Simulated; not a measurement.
**Te2Pd (Merenskyite, P-3m1): from the cell to its phonons**

Wanted: phonon frequencies of Te2Pd (Merenskyite, P-3m1) and what follows from them.

Program: an electronic-structure code. Level of theory: DFT PBEsol, scalar-relativistic, plane waves, PAW; PAW set soft_1. Results are calculated unless marked as measured.

**Measured values to reproduce.**

For PdTe2, CdI2 type (polycrystalline, solid state reaction, 300 K), “Electronic transport properties of intermediately coupled superconductors: PdTe2 and Cu0.04PdTe2” (2017, arxiv:1704.07194) gives, by powder XRD refinement: lattice constant a 4.0368 Å [measurement temperature not stated in passage; presumably room temperature]; lattice constant c 5.1319 Å [measurement temperature not stated in passage; presumably room temperature].

For PdTe2 (flux-grown single crystal, 300 K), “Dirac semimetal PdTe2 temperature-dependent quasiparticle dynamics and electron-phonon coupling” (2020, arxiv:2012.13054) gives, by Raman scattering, 633 nm: Raman mode (Eg, in-plane Te motion) about 75.4 cm⁻¹ [Room-temperature value; peak position from Gaussian fit, about 1 cm-1 resolution]; Raman mode (A1g, out-of-plane Te motion) about 133.2 cm⁻¹ [Room-temperature value; mode softens with increasing temperature; about 1 cm-1 resolution].

The database entry behind the starting cell has ideal inner coordinates that were not refined, so it need not match the best structure at ambient conditions.

### Step 1. Set-up

It takes space group P-3m1 (No. 164, trigonal). The conventional cell has a = 4.037 Å, b = 4.037 Å, c = 5.126 Å, α = 90.00°, β = 90.00°, γ = 120.00°. Te has 3 Pd at 2.66 Å nearest. Pd has 6 Te at 2.66 Å nearest. Farther neighbours and most contacts between anions are not listed.

### Step 2. Coarse relaxation

A rough relaxation comes first, because large forces or stress need no tight tolerances yet.

The input, input.yaml:

```yaml
crystal:
  lattice:
    - [4.0365, 0.0, 0.0]
    - [-2.01825, 3.4957115424, 0.0]
    - [0.0, 0.0, 5.1262]
  atoms:
    - { symbol: Te, position: [0.3333333333, 0.6666666667, 0.25] }
    - { symbol: Te, position: [0.6666666667, 0.3333333333, 0.75] }
    - { symbol: Pd, position: [0.0, 0.0, 0.0] }
kpoints:
  mp_grid: { grid: [6, 6, 4] }
hamiltonian:
  xc: pbesol
  pseudopotentials: { kind: paw, paw: { folder: soft_1 }, xc_functional: pbe }
scf:
  occupations: { method: gaussian, width: 0.1 }
output:
  forces: true
  stress: true
  eigenvalues: true
relax:
  adjacent_minimum: "off"
  f_tol: 0.05
  max_steps: 80
  cell: { stress_tol: 0.5 }
```

Command:

```bash
dft run input.yaml --threads 4 --pin off --max-ram 8192MiB --backend cpu --events-out ev --progress --plain --runs-dir out
```

Numbers of over 12 decimals in the logs are rounded to 6 here.

The program printed:

```text
The last accepted step is kept in <dir> (removed where the run ends without a failure and the disk answers)
Engine: dft, x86_64-unknown-linux-gnu
Pseudopotentials: kind: paw
Pseudopotential: Te, paw, valence charge 16, recommended cutoff 420 eV (normal), soft_1/Te.paw
Pseudopotential: Pd, paw, valence charge 18, recommended cutoff 420 eV (normal), soft_1/Pd.paw
Functional definition: PBEsol
  exchange = pbesol_x
  correlation = pbesol_c
Crystal: 3 atoms, lattice volume = 72.333 Å³
[...]
--- Relaxed structure (4 steps of the walk, 3 accepted, 1 SCFs on fresh bases) ---
  F+E_penalty+E_count = -20711.00035550 eV   max|allowed force component| = 3.411e-2 eV/Å   (the final SCF, on the basis selected at the relaxed cell)
  cell:  # Å, volume = 71.8572 Å³
    - [4.038497, 0, -2.110620215647092e-18]
    - [-2.019249, 3.497441, 1.0553101078235442e-18]
    - [-2.6804066268828935e-18, 0, 5.087449]
  atoms:
    - { symbol: Te, position: [0.333333, 0.666667, 0.265895] }
    - { symbol: Te, position: [0.666667, 0.333333, 0.734105] }
    - { symbol: Pd, position: [0, 0, 0.0] }
[key lines of the parts left out:]
P = ⅓ Tr σ = -0.0217 GPa (-0.217 kbar)
```

Run time: 14 s. Hardware: 4 threads of AMD EPYC (Zen 3), shared host; peak memory 0.41 GiB; 29 s of CPU time.

Relaxation path:

```tsv
step	energy less that of the first step (eV)	largest force component (eV/Å)	pressure (GPa)	volume (Å³)
1	0.0000	0.7251	2.35	72.33
2	0.0348	0.7379	-2.11	71.50
3	-0.0482	0.1516	-0.60	72.03
4	-0.0516	0.0341	-0.02	71.86
5	-0.0515	0.0341	-0.02	71.86
```

The log counts 1 steps on a newly chosen plane-wave basis, not all of them marked here; energy and pressure can jump at such steps. Relaxation step 2 was tried and not accepted.

Forces are held to the 12 operations that the run works with; a distortion that breaks them can't arise in this run.

```tsv
conventional cell, symmetrised	before	after	change
a (Å)	4.037	4.038	+0.0 %
b (Å)	4.037	4.038	+0.0 %
c (Å)	5.126	5.087	-0.8 %
volume (Å³/atom)	24.11	23.95	-0.7 %
```

The atoms that moved most (Å, as changes of fractional coordinates times the final cell):

```tsv
atom	dx	dy	dz	length
Te1	0.000	0.000	0.081	0.081
Te2	0.000	0.000	-0.081	0.081
```

Final coordinates:

```
Te Pd
1.0
     4.03850    0.00000    0.00000
    -2.01925    3.49744    0.00000
     0.00000    0.00000    5.08745
Te Pd
2 1
Direct
  0.33333 0.66667 0.26589
  0.66667 0.33333 0.73411
  0.00000 0.00000 0.00000
```

This step gave:

| Quantity | Value |
| --- | --- |
| pressure | -0.02171 GPa |
| volume per atom | 23.95 Å³ |
| gap on the k-mesh | 0 eV |

In this step the volume went from 24.11 to 23.95 Å³/atom.

### Step 3. Bringing the structure to rest

Harmonic phonons are second derivatives at a point where the forces vanish, and they are wanted at zero stress, so atoms and cell are relaxed first.

input.yaml, the sections that differ from step 2:

```yaml
crystal:
  lattice:
    - [4.0384973089, 0.0, 0.0]
    - [-2.0192486544, 3.4974412626, 0.0]
    - [0.0, 0.0, 5.0874490596]
  atoms:
    - { symbol: Te, position: [0.3333333333, 0.6666666667, 0.2658949039] }
    - { symbol: Te, position: [0.6666666667, 0.3333333333, 0.7341050961] }
    - { symbol: Pd, position: [0.0, 0.0, 0.0] }
kpoints:
  mp_grid: { grid: [15, 15, 10] }
output:
  forces: true
  stress: true
  eigenvalues: true
  write_density: true
  write_potential: true
  elf: true
  volumetric_format: npy
relax:
  adjacent_minimum: "off"
  f_tol: 0.005
  max_steps: 80
  cell: { stress_tol: 0.05 }
# hamiltonian, scf: as in step 2
```

The program printed:

```text
[...]
Crystal: 3 atoms, lattice volume = 71.857 Å³
Basis set: ecut = 420 eV, 1397 PW (Γ), exchange–correlation on 54×54×72 points (8 copies of the dense FFT grid, shifted against one another)
Bands: 30, of which v1, the nominal top of the filled ones, is band 25 counted from 1 (24 counted from 0)
Symmetry: 12 space group operations
[...]
k-points: 238 of 2250
[...]
SCF iter   1: F=—  HF=-20715.289291 eV  |F-HF|=—  |Δ(HF+E_count)|=         —  Δρ=1.70e-1  dr2=3.25e1  ethr=3.10e-3  ⟨swp⟩=7.8  Hψ=33966  notcnv=0
[...]
SCF iter   5: F=—  HF=-20711.010394 eV  |F-HF|=—  |Δ(HF+E_count)|=   1.13e-3  Δρ=7.47e-4  dr2=9.68e-4  ethr=2.24e-5  ⟨swp⟩=1.8  Hψ=8741  notcnv=0  defer=143
[...]
SCF iter   8: F=-20711.010552 eV  HF=-20711.010552 eV  |F-HF|=0.00e0  |Δ(HF+E_count)|=    0.00e0  Δρ=1.82e-9  dr2=5.53e-15  ethr=1.00e-12  ⟨swp⟩=4.0  Hψ=28008  notcnv=0
SCF 5 converged in 8 iterations: F = -20711.010552 eV  dr2 = 5.53e-15
relax step   5: F+E_penalty+E_count = -20711.01055203 eV  Δ(F+E_penalty+E_count) = +4.773e-5 eV  max|allowed force component| = 1.001e-3 eV/Å  Δτ_max = 0.0000 Å  P = +0.002 GPa  Ω = 71.670 Å³  stress off target by 1.48e-2 GPa  SCF on the basis re-selected at this cell (its energy is not comparable with the rows above)  (8 SCF iters)
basis re-selected at this cell: Δ(F+E_penalty+E_count) = +4.773e-5 eV, ΔP = +0.000 GPa vs the last step (what re-selecting the basis moved, of the pressure what is left beyond the Pulay correction that the steps carried, after the strain that the cell walked since its last selection, with what the two solves' SCF thresholds leave and, on support functions, any second-order correction that the steps lacked; it is no m [...]
SCF converged after 8 iterations
Free energy (F): -20711.010552 eV
[...]
Internal energy: -20711.002768 eV  (E = F + TS)
E sigma→0 (E₀):  -20711.006660 eV
Entropy (-TS):   -0.007784 eV (-2.595 meV/atom)
Fermi energy:    13.044782 eV
[...]
--- Forces (eV/Å), atoms counted from 1 ---
  atom   1  Te     0.00000000    -0.00000000    -0.00100073
  atom   2  Te    -0.00000000     0.00000000     0.00100073
  atom   3  Pd    -0.00000000     0.00000000     0.00000000
  max |Σ_I F_I| component: 2.10e-30 eV/Å
--- Stress (GPa, compression-positive) ---
        0.011102       0.000000      -0.000000
       -0.000000       0.011102      -0.000000
       -0.000000      -0.000000      -0.014814
  P = ⅓ Tr σ = 0.0025 GPa (0.025 kbar)
--- Band table (eV; the first three rows and the last of 238) ---
  k-point 0: bands = [... 21 lower, 10.6857, 12.9653, 12.9653, 13.6439, 13.6439, 14.9675, 15.9828, 18.1894, ... 1 higher]
  k-point 1: bands = [... 21 lower, 10.6977, 12.7989, 12.7989, 13.8398, 13.8398, 14.7102, 16.0546, 18.3784, ... 1 higher]
  k-point 2: bands = [... 21 lower, 10.7371, 12.5198, 12.5198, 14.0697, 14.2039, 14.2039, 16.3252, 18.7596, ... 1 higher]
  k-point 237: bands = [... 21 lower, 9.3771, 9.8468, 10.4383, 10.4383, 15.6680, 15.6680, 20.2453, 20.3041, ... 1 higher]
--- Relaxed structure (4 steps of the walk, 3 accepted, 1 SCFs on fresh bases) ---
[...]
cell:  # Å, volume = 71.6701 Å³
    - [4.038452, -2.886729236984258e-11, 0]
    - [-2.019226, 3.497402, 0]
    - [0, 0, 5.074313]
  atoms:
    - { symbol: Te, position: [0.333333, 0.666667, 0.267141] }
    - { symbol: Te, position: [0.666667, 0.333333, 0.732859] }
    - { symbol: Pd, position: [0, 0, 0] }
```

The job ended after 82 s (4 threads; peak memory 0.7 GiB; 4 min of CPU time).

Step by step:

```tsv
step	energy less that of the first step (eV)	largest force component (eV/Å)	pressure (GPa)	volume (Å³)
1	0.0000	0.0349	-0.02	71.86
2	0.0017	0.1055	0.15	71.15
3	-0.0003	0.0015	-0.01	71.68
4	-0.0003	0.0010	0.00	71.67
5*	-0.0003	0.0010	0.00	71.67
```

Relaxation steps marked * repeat the geometry before them on a plane-wave basis chosen anew for their cell, so energy and pressure can jump there. Relaxation step 2 was tried and not accepted.

The run keeps the 12 symmetry operations that it works with, so distortions that break them were not tested.

```tsv
conventional cell, symmetrised	before	after	change
a (Å)	4.038	4.038	-0.0 %
b (Å)	4.038	4.038	-0.0 %
c (Å)	5.087	5.074	-0.3 %
volume (Å³/atom)	23.95	23.89	-0.3 %
```

Final coordinates:

```xyz
3
Lattice="4.0385 0.0000 0.0000 -2.0192 3.4974 0.0000 0.0000 0.0000 5.0743" Properties=species:S:1:pos:R:3 pbc="T T T"
Te    0.0000    2.3316    1.3556
Te    2.0192    1.1658    3.7188
Pd    0.0000    0.0000    0.0000
```

This step gave:

- pressure: 0.002463 GPa
- volume per atom: 23.89 Å³

Valence density in the ac plane at fractional y = 0.000, with atoms of Pd within 0.2 Å of it. It is the smooth field of the valence electrons, not physical close to the nuclei.

Ten steps, logarithmic in the rise over the least value, from '0' (0 e/Å³) to '9' (16 e/Å³), each cell a mean:
```
98642111112479
87532111112367
54321112112234
22111122211122
11111122211111
00001122111000
00001111110000
00000111110000
00000111110000
00000111110000
00001112111000
00011122211100
11111122211111
43221122211234
76422111112356
98642111112478
99742111113589
```
Columns run along a (4.0 Å), rows up along c (5.1 Å). Atoms in or near the plane, at fractional coordinates: Pd at (0.00, 0.00).

Electrostatic potential energy in the ac plane at fractional y = 0.000, with atoms of Pd within 0.2 Å of it. With pseudopotentials it is smooth inside the atoms' cores, unlike the true potential.

Ten even steps from '0' (-47 eV) to '9' (17 eV), each cell a mean:
```
00369999998610
12589999999742
56899988999876
89999988899998
99999888899999
99999988899999
99999999999999
99999999999999
99999999999999
99999999999999
99999988999999
99999988899999
99999888899999
77899988899987
34689999999853
00379999998620
00269999998510
```
Columns run along a (4.0 Å; values clipped at the 3rd and 97th percentile), rows up along c (5.1 Å). Atoms in or near the plane, at fractional coordinates: Pd at (0.00, 0.00).

ELF in the ac plane at fractional y = 0.000, with atoms of Pd within 0.2 Å of it. It is the smooth field of the valence electrons, not physical close to the nuclei.

Ten even steps from '_' (0.02) to '@' (0.55), each cell a mean:
```
==++##++--============**##++
####**====********++==++####
##**====**%%@@@@@@%%++==++##
====--++%%@@@@@@@@@@##==--==
------++%%@@@@@@@@@@##++----
..::::==##@@@@@@@@@@**==::::
____..::++##%%@@%%##==::..__
______..--++****++==::..____
______..::==++**++==::..____
____..::==**%%%%##**--..____
....::==##%%@@@@@@%%++--....
::::--++%%@@@@@@@@@@##==--::
------++%%@@@@@@@@@@##++----
**++====##@@@@@@@@%%**====**
%%##++==++########**====**%%
++**##++====++++++====**##++
--++##**------------==####==
```
Columns run along a (4.0 Å), rows up along c (5.1 Å). Atoms in or near the plane, at fractional coordinates: Pd at (0.00, 0.00).

In this step the volume went from 23.95 to 23.89 Å³/atom.

### Step 4. Tight relaxation

Phonons need a cell at rest on their own settings, so the relaxation is repeated with tight tolerances on forces and stress on the k mesh and occupations of the first response run.

The input, input.yaml:

```yaml
crystal:
  lattice:
    - [4.0384519408, 0.0, 0.0]
    - [-2.0192259704, 3.4974019727, 0.0]
    - [0.0, 0.0, 5.0743131589]
  atoms:
    - { symbol: Te, position: [0.3333333333, 0.6666666667, 0.2671408783] }
    - { symbol: Te, position: [0.6666666667, 0.3333333333, 0.7328591217] }
    - { symbol: Pd, position: [0.0, 0.0, 0.0] }
kpoints:
  mp_grid: { grid: [16, 16, 10] }
hamiltonian:
  xc: pbesol
  pseudopotentials: { kind: paw, paw: { folder: soft_1 }, xc_functional: pbe }
scf:
  occupations: { method: methfessel_paxton, width: 0.2 }
output:
  forces: true
  stress: true
  eigenvalues: true
relax:
  adjacent_minimum: "off"
  f_tol: 0.001
  max_steps: 60
  cell: { stress_tol: 0.01 }
```

The program printed:

```text
[...]
Crystal: 3 atoms, lattice volume = 71.670 Å³
Basis set: ecut = 420 eV, 1397 PW (Γ), exchange–correlation on 54×54×72 points (8 copies of the dense FFT grid, shifted against one another)
Bands: 30, of which v1, the nominal top of the filled ones, is band 25 counted from 1 (24 counted from 0)
Symmetry: 12 space group operations
[...]
k-points: 264 of 2560
[...]
--- Relaxed structure (5 steps of the walk, 3 accepted, 1 SCFs on fresh bases) ---
[...]
cell:  # Å, volume = 71.6191 Å³
    - [4.039086, 0.0, 0.0]
    - [-2.019543, 3.497951, 0]
    - [0.0, 0, 5.069112]
  atoms:
    - { symbol: Te, position: [0.333333, 0.666667, 0.267357] }
    - { symbol: Te, position: [0.666667, 0.333333, 0.732643] }
    - { symbol: Pd, position: [0, 0, 0] }
[key lines of the parts left out:]
SCF converged after 5 iterations
Free energy (F): -20711.007802 eV
Fermi energy:    13.060604 eV
P = ⅓ Tr σ = 0.0014 GPa (0.014 kbar)
```

It took 88 s on 4 threads; peak memory 0.73 GiB.

The steps of the relaxation:

```tsv
step	energy less that of the first step (eV)	largest force component (eV/Å)	pressure (GPa)	volume (Å³)
1	0.0000	0.0047	-0.02	71.67
2	0.0000	0.0167	0.04	71.51
3	0.0000	0.0010	0.00	71.62
4	0.0000	0.0035	0.03	71.60
5	0.0000	0.0001	0.00	71.62
6*	0.0000	0.0001	0.00	71.62
```

Relaxation steps marked * repeat the geometry before them on a plane-wave basis chosen anew for their cell, so energy and pressure can jump there. Relaxation steps 2, 4 were tried and not accepted.

Forces are held to the 12 operations that the run works with; a distortion that breaks them can't arise in this run.

```tsv
conventional cell, symmetrised	before	after	change
a (Å)	4.038	4.039	+0.0 %
b (Å)	4.038	4.039	+0.0 %
c (Å)	5.074	5.069	-0.1 %
volume (Å³/atom)	23.89	23.87	-0.1 %
```

The relaxed structure:

```cif
data_structure
_symmetry_space_group_name_H-M 'P 1'
_symmetry_Int_Tables_number 1
_cell_length_a 4.0391
_cell_length_b 4.0391
_cell_length_c 5.0691
_cell_angle_alpha 90.000
_cell_angle_beta 90.000
_cell_angle_gamma 120.000
_cell_volume 71.62
loop_
_atom_site_label
_atom_site_type_symbol
_atom_site_fract_x
_atom_site_fract_y
_atom_site_fract_z
_atom_site_occupancy
Te1 Te 0.33333 0.66667 0.26736 1
Te2 Te 0.66667 0.33333 0.73264 1
Pd3 Pd 0.00000 0.00000 0.00000 1
```

This step gave:

```
pressure        : 0.001358 GPa
volume per atom : 23.87 Å³
```

The largest force component left is 0.074 meV/Å and the pressure is 0.001 GPa, within the tolerances set. The cell now holds 23.87 Å³/atom.

### Step 5. Linear response at the zone centre

The zone centre comes first: it holds the modes that light can see, as far as symmetry allows. No field response is asked, since the mesh shows no gap.

input.yaml, the sections that differ from step 4:

```yaml
crystal:
  lattice:
    - [4.0390861248, 0.0, 0.0]
    - [-2.0195430624, 3.4979511921, 0.0]
    - [0.0, 0.0, 5.0691118518]
  atoms:
    - { symbol: Te, position: [0.3333333333, 0.6666666667, 0.2673573249] }
    - { symbol: Te, position: [0.6666666667, 0.3333333333, 0.7326426751] }
    - { symbol: Pd, position: [0.0, 0.0, 0.0] }
output:
  eigenvalues: true
phonons:
  method: dfpt
# kpoints, hamiltonian, scf: as in step 4
# relax: removed
```

The program printed:

```text
[...]
Crystal: 3 atoms, lattice volume = 71.619 Å³
Basis set: ecut = 420 eV, 1397 PW (Γ), exchange–correlation on 54×54×72 points (8 copies of the dense FFT grid, shifted against one another)
Bands: 30, of which v1, the nominal top of the filled ones, is band 25 counted from 1 (24 counted from 0)
Symmetry: 12 space group operations
k-points: 690 of 2560 (irreducible under 2 space group operations, time reversal used)
[...]
SCF iter   1: F=—  HF=-20715.274200 eV  |F-HF|=—  |Δ(HF+E_count)|=         —  Δρ=1.70e-1  dr2=3.25e1  ethr=3.10e-3  ⟨swp⟩=7.4  Hψ=94832  notcnv=0
[...]
SCF iter  13: F=-20711.007802 eV  HF=-20711.007802 eV  |F-HF|=0.00e0  |Δ(HF+E_count)|=  2.18e-11  S|Δr|=    0.00e0  Δρ=9.20e-8  dr2=6.30e-12  ethr=1.00e-12  ⟨swp⟩=7.9  Hψ=113791  notcnv=0
SCF 1 converged in 13 iterations: F = -20711.007802 eV  dr2 = 6.30e-12
[...]
DFPT response loops at Γ: preconditioner auto → Kerker (q_TF=auto, 2.570 Å⁻¹) (partly filled bands, converged f_vac=0.006); β = 1.00, the filter's whole step (`scf.mixing.beta` (0.50) is not read by the response loops under this deck's `scf.mixing.preconditioner`; to damp them name `kerker` or `kerker_dos`, under which they read `scf.mixing.beta`, and type it under 1.00, their step now; both keys bind the ground state too); Broyden in place of MSR1
SCF converged after 13 iterations
[...]
Free energy (F): -20711.007802 eV
[...]
Internal energy: -20711.007774 eV  (E = F + TS)
E sigma→0 (E₀):  -20711.007795 eV
Entropy (-TS):   -0.000028 eV (-0.009 meV/atom)
Fermi energy:    13.060604 eV
[...]
--- Band table (eV; the first three rows and the last of 690) ---
  k-point 0: bands = [... 21 lower, 10.7010, 12.9764, 12.9764, 13.6498, 13.6498, 14.9797, 15.9932, 18.2004, ... 1 higher]
  k-point 1: bands = [... 21 lower, 10.7131, 12.8083, 12.8083, 13.8474, 13.8474, 14.7236, 16.0636, 18.3896, ... 1 higher]
  k-point 2: bands = [... 21 lower, 10.7523, 12.5276, 12.5276, 14.0839, 14.2136, 14.2136, 16.3341, 18.7712, ... 1 higher]
  k-point 689: bands = [... 21 lower, 9.9523, 10.3355, 10.3952, 10.8325, 15.0072, 15.3735, 18.9869, 19.3342, ... 1 higher]
--- Phonons (Γ-DFPT): 4 representative perturbations + reference, on 690 of 2560 k-points (Σ response iterations 12) ---
  k mesh reduced under 2 symmetry operations, with k and −k counted as one. Each operation leaves every solved perturbation unchanged. A smaller set is not used because it would not reduce the number of displacements times k-points to solve
  ASR residual: 1.074e-4 → 0.000e0 eV/Å²; symmetrization residual: 4.043e-5 eV/Å²
  ASR residual per site (eV/Å²): 6.03e-5 6.03e-5 1.07e-4
  Γ frequencies (cm⁻¹): 0.00 0.00 0.00 77.72 77.72 133.81 171.83 184.27 184.27
  non-analytic LO–TO correction: not included (Born effective charges unavailable; polar crystals: no LO–TO splitting at Γ)
```

Elapsed: 5.5 min, on 4 threads; peak memory 3.8 GiB.

The column dr2 measures how far the density is from self-consistency, as an energy; F and HF (Harris–Foulkes) agree once it is small.

Numbers from this step:

```
sum-rule residual before enforcement                    : 1.07e-4 eV/Å²
point group                                             : -3m
highest optical mode at the zone centre (no LO-TO term) : 184.3 cm⁻¹
lowest optical zone-centre mode                         : 77.72 cm⁻¹
```

Patterns of degenerate modes are one choice out of their space. Modes at Γ, with each element's share of the kinetic energy:

```tsv
mode	frequency (cm⁻¹)	symmetry	Te %	Pd %
1	0.0	acoustic	71	29
2	0.0	acoustic	71	29
3	0.0	acoustic	71	29
4	77.7	Eg	100	0
5	77.7	Eg	100	0
6	133.8	A1g	100	0
7	171.8	A2u	29	71
8	184.3	Eu	29	71
9	184.3	Eu	29	71
```

Displacements in mode 5 (77.7 cm⁻¹), the largest set to 1:
```
Te1  0.00  1.00  0.00
Te2  0.00 -1.00  0.00
Pd3  0.00  0.00  0.00
```

Displacements in mode 9 (184.3 cm⁻¹), the largest set to 1:
```
Te1  0.00 -0.42  0.00
Te2  0.00 -0.42  0.00
Pd3  0.00  1.00  0.00
```

Before it was imposed, the acoustic sum rule was missed by 1.1e-4 eV/Å². Small misses are needed for a sound result but don't prove that mesh and cutoff are converged. The lowest optical mode is real, 77.7 cm⁻¹.

[end of part 1 of 2]

[Logs are printed without paths, hosts, clocks, repeated set-up lines and the standing remarks that a program may print on its own settings, such as how far it seeks lower states.]

[Hosts, paths, dates, database ids (printed as entryN), source tags and the programs' standing remarks are cut or masked in the printed files.]
